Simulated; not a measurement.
# GaS (P6_3/mmc): bands and screening cutoff converge together, part 2 of 2

Aim: vary empty bands and screening cutoff apart and together in G0W0 on GaS (P6_3/mmc).

G0W0 on PBE, plane waves, PAW; PAW set soft_1. Known limits of the many-body steps: not at the basis limit; no spin-orbit coupling.

So far. Step 6 (138 empty bands, screening to 150 eV): The G0W0 gap on the mesh is 2.325 eV.

## Step 7: 719 empty bands, screening to 150 eV

File input.yaml:

```yaml
crystal:
  lattice:
    - [3.585, 0.0, 0.0]
    - [-1.7925, 3.1047010726, 0.0]
    - [0.0, 0.0, 15.5]
  atoms:
    - { symbol: Ga, position: [0.3333333333, 0.6666666667, 0.17] }
    - { symbol: Ga, position: [0.6666666667, 0.3333333333, 0.67] }
    - { symbol: Ga, position: [0.3333333333, 0.6666666667, 0.33] }
    - { symbol: Ga, position: [0.6666666667, 0.3333333333, 0.83] }
    - { symbol: S, position: [0.3333333333, 0.6666666667, 0.6] }
    - { symbol: S, position: [0.6666666667, 0.3333333333, 0.1] }
    - { symbol: S, position: [0.3333333333, 0.6666666667, 0.9] }
    - { symbol: S, position: [0.6666666667, 0.3333333333, 0.4] }
kpoints:
  mp_grid: { grid: [6, 6, 2] }
hamiltonian:
  xc: pbe
  pseudopotentials: { kind: paw, paw: { folder: soft_1 } }
scf:
  occupations: { method: fixed }
gw:
  n_empty_bands: 719
  ecut_chi: 150
  qp_bands: [v2, c2]
  qp_kpoints: band_edges
  screening: { model: contour_deformation }
```

The run is started by

```bash
dft run input.yaml --threads 2 --pin off --max-ram 73728MiB --backend cuda --events-out ev --progress --plain --runs-dir out --devices 1 --max-vram 13GiB
```

Numbers of over 12 decimals in the logs are rounded to 6 here.

Output:

```text
GPUs: using 1 of 1 available (devices: 1).
[...]
GPU FFT provider: cuFFT
GPU libraries: cuBLAS 13.8.2, cuFFT 12.4.0, cuSOLVER 12.3.4
Crystal: 8 atoms, lattice volume = 172.520 Å³
Basis set: ecut = 420 eV, 3333 PW (Γ)
Bands: 46, of which v1, the nominal top of the filled ones, is band 38 counted from 1 (37 counted from 0)
Symmetry: 24 space group operations
[...]
k-points: 14 of 72
[...]
1    40      8.4352   -10.8170    -3.9650   -15.1428  0.7821     8.7973     8.7960  root
[...]
13    37      4.5164   -16.6470     1.7161   -14.0949  0.7599     3.6691     3.6804  root
    13    38      4.5164   -16.6470     1.7161   -14.0949  0.7599     3.6691     3.6804  root
    13    39      8.3502    -7.2154    -3.6066   -10.9153  0.7921     8.4436     8.4435  root
    13    40      8.3502    -7.2154    -3.6066   -10.9153  0.7921     8.4436     8.4435  root
[key lines of the parts left out:]
SCF converged after 9 iterations
Free energy (F): -18745.475861 eV
Fermi energy:    6.350155 eV
```

The job ended after 2.1 min (1 × NVIDIA H100 80GB HBM3 (shared by 6 runs) with 2 threads of AMD EPYC 7R13 (Zen 3), shared host; peak memory 2.9 GiB; 3.4 min of CPU time).

The G0W0 gap on the mesh is 2.427 eV.

## Step 8: 1278 empty bands, screening to 220 eV

input.yaml, as its differences from that of step 7:

```diff
@@ -22,4 +22,4 @@
 gw:
-  n_empty_bands: 719
-  ecut_chi: 150
+  n_empty_bands: 1278
+  ecut_chi: 220
   qp_bands: [v2, c2]
```

Output:

```text
GPUs: using 1 of 1 available (devices: 1).
[...]
GPU FFT provider: cuFFT
GPU libraries: cuBLAS 13.8.2, cuFFT 12.4.0, cuSOLVER 12.3.4
Crystal: 8 atoms, lattice volume = 172.520 Å³
Basis set: ecut = 420 eV, 3333 PW (Γ)
Bands: 46, of which v1, the nominal top of the filled ones, is band 38 counted from 1 (37 counted from 0)
Symmetry: 24 space group operations
[...]
k-points: 14 of 72
[...]
1    40      8.4352   -10.8170    -4.0897   -15.1428  0.7817     8.6719     8.6714  root
[...]
13    37      4.5164   -16.6470     1.6222   -14.0949  0.7596     3.5723     3.5865  root
    13    38      4.5164   -16.6470     1.6222   -14.0949  0.7596     3.5723     3.5865  root
    13    39      8.3502    -7.2154    -3.6568   -10.9153  0.7919     8.3934     8.3934  root
    13    40      8.3502    -7.2154    -3.6568   -10.9153  0.7919     8.3934     8.3934  root
[key lines of the parts left out:]
SCF converged after 9 iterations
Free energy (F): -18745.475861 eV
Fermi energy:    6.350155 eV
```

Wall time 4.5 min (1 × NVIDIA H100 80GB HBM3 (shared by 6 runs) with 2 threads); peak memory 5.6 GiB.

The G0W0 gap on the mesh is 2.474 eV.

## Step 9: 391 empty bands, screening to 300 eV

input.yaml, as its differences from that of step 8:

```diff
@@ -22,4 +22,4 @@
 gw:
-  n_empty_bands: 1278
-  ecut_chi: 220
+  n_empty_bands: 391
+  ecut_chi: 300
   qp_bands: [v2, c2]
```

Output:

```text
GPUs: using 1 of 1 available (devices: 1).
[...]
GPU FFT provider: cuFFT
GPU libraries: cuBLAS 13.8.2, cuFFT 12.4.0, cuSOLVER 12.3.4
Crystal: 8 atoms, lattice volume = 172.520 Å³
Basis set: ecut = 420 eV, 3333 PW (Γ)
Bands: 46, of which v1, the nominal top of the filled ones, is band 38 counted from 1 (37 counted from 0)
Symmetry: 24 space group operations
[...]
k-points: 14 of 72
[...]
1    40      8.4352   -10.8170    -3.8427   -15.1428  0.7818     8.9208     8.9183  root
[...]
13    37      4.5164   -16.6470     1.8168   -14.0949  0.7596     3.7725     3.7811  root
    13    38      4.5164   -16.6470     1.8168   -14.0949  0.7596     3.7725     3.7811  root
    13    39      8.3502    -7.2154    -3.5265   -10.9153  0.7918     8.5240     8.5237  root
    13    40      8.3502    -7.2154    -3.5265   -10.9153  0.7918     8.5240     8.5237  root
[key lines of the parts left out:]
SCF converged after 9 iterations
Free energy (F): -18745.475861 eV
Fermi energy:    6.350155 eV
```

Wall time 67 s (1 × NVIDIA H100 80GB HBM3 (shared by 6 runs) with 2 threads); peak memory 8.5 GiB.

The G0W0 gap on the mesh is 2.410 eV.

## Step 10: The grid

Start PBE, 6×6×2 mesh. Times are wall times on 1 × NVIDIA H100 80GB HBM3 (shared by 6 runs) with 2 threads of AMD EPYC 7R13 (Zen 3), shared host, good to a factor of about two.

```tsv
cutoff (eV)	plane waves at q = 0	bands summed	gap (eV)	Σc valence (eV)	Σc conduction (eV)	time
50	137	176	2.188	1.83	-3.29	19 s
50	137	757	2.163	1.64	-3.50	92 s
100	367	429	2.348	1.46	-3.50	55 s
100	367	2073	2.360	1.34	-3.60	8.8 min
150	739	176	2.325	1.73	-3.25	22 s
150	739	757	2.427	1.29	-3.59	2.1 min
220	1327	1316	2.474	1.18	-3.65	4.5 min
300	2011	429	2.410	1.39	-3.50	67 s
```

## Step 11: What came out

```yaml
176_bands_50_ev: 2.188 eV
757_bands_50_ev: 2.163 eV
429_bands_100_ev: 2.348 eV
2073_bands_100_ev: 2.360 eV
176_bands_150_ev: 2.325 eV
757_bands_150_ev: 2.427 eV
1316_bands_220_ev: 2.474 eV
429_bands_300_ev: 2.410 eV
estimated_limit_along_the_diagonal: 2.54 eV
mesh_and_start: 6×6×2, PBE
```

At 50 eV, going from 176 to 757 bands moves the gap by −0.03 eV. At 100 eV, going from 429 to 2073 bands moves the gap by +0.01 eV. At 150 eV, going from 176 to 757 bands moves the gap by +0.10 eV. At 176 bands, raising the cutoff from 50 to 150 eV moves it by +0.14 eV. At 757 bands, raising the cutoff from 50 to 150 eV moves it by +0.26 eV. At 429 bands, raising the cutoff from 100 to 300 eV moves it by +0.06 eV. Along the diagonal, where both rise together, the two highest rungs point to 2.54 eV. Gaps are over the mesh's points; an edge off the mesh would be missed. A low cutoff hides what high bands add, so a band series at one cutoff can look settled before the gap is. The many-body steps are scalar-relativistic: spin-orbit coupling is not in them.

[Paths, hosts, dates, memory and timing lines, banners, echoed tables and standing remarks are left out of the program output.]

[Logs are printed without paths, hosts, clocks, repeated set-up lines and the standing remarks that a program may print on its own settings, such as how far it seeks lower states.]

[Runs of the session that timed out or met a known fault of the program may be left out.]

[Cells called generated may have been cut or substituted from an entry of the Crystallography Open Database or the Materials Project.]

[Hosts, paths, dates, database ids (printed as entryN), source tags and the programs' standing remarks are cut or masked in the printed files.]
